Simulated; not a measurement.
An input for the program (LiLa2HO3 (Immm)):

```yaml
crystal:
  lattice:
    - [-1.790848, 1.899197, 6.465288]
    - [1.790848, -1.899197, 6.465288]
    - [1.790848, 1.899197, -6.465288]
  atoms:
    - { symbol: Li, position: [0.0, 0.0, 0.0] }
    - { symbol: La, position: [0.363446, 0.363446, 0.0] }
    - { symbol: La, position: [0.636554, 0.636554, 0.0] }
    - { symbol: H, position: [0.0, 0.5, 0.5] }
    - { symbol: O, position: [0.5, 0.0, 0.5] }
    - { symbol: O, position: [0.822774, 0.822774, 0.0] }
    - { symbol: O, position: [0.177226, 0.177226, 0.0] }
kpoints:
  mp_grid: { grid: [4, 4, 4] }
hamiltonian:
  xc: lda
scf:
  occupations: { method: fixed }
gw:
  n_empty_bands: 92
  ecut_chi: 60.0
  qp_bands: [v1, c1]
  qp_kpoints: band_edges
  screening: { model: contour_deformation }
```

```sh
dft run input.yaml --threads 2 --pin off --max-ram 36864MiB --backend cpu --events-out ev --progress --plain --runs-dir out
```

**Question.** Estimate wall time and host memory on 2 threads of Arm Neoverse V1, shared host.

It took 84 s; on shared hardware allow 42 s to 2.8 min. Peak host memory was 0.44 GiB. The sizes that set the cost: 1723 plane waves a state, 18 irreducible k points, 114 bands summed, 101 plane waves in the screening and 7 SCF cycles.

The screening grows as filled bands × empty bands × pairs of k points, times the square of the screening basis for the matrix.

[Paths, hosts, dates, memory and timing lines, banners, echoed tables and standing remarks are left out of the program output.]

[Logs are printed without paths, hosts, clocks, repeated set-up lines and the standing remarks that a program may print on its own settings, such as how far it seeks lower states.]

[Runs of the session that timed out or met a known fault of the program may be left out.]

[Cells called generated may have been cut or substituted from an entry of the Crystallography Open Database or the Materials Project.]

[Hosts, paths, dates, database ids (printed as entryN), source tags and the programs' standing remarks are cut or masked in the printed files.]
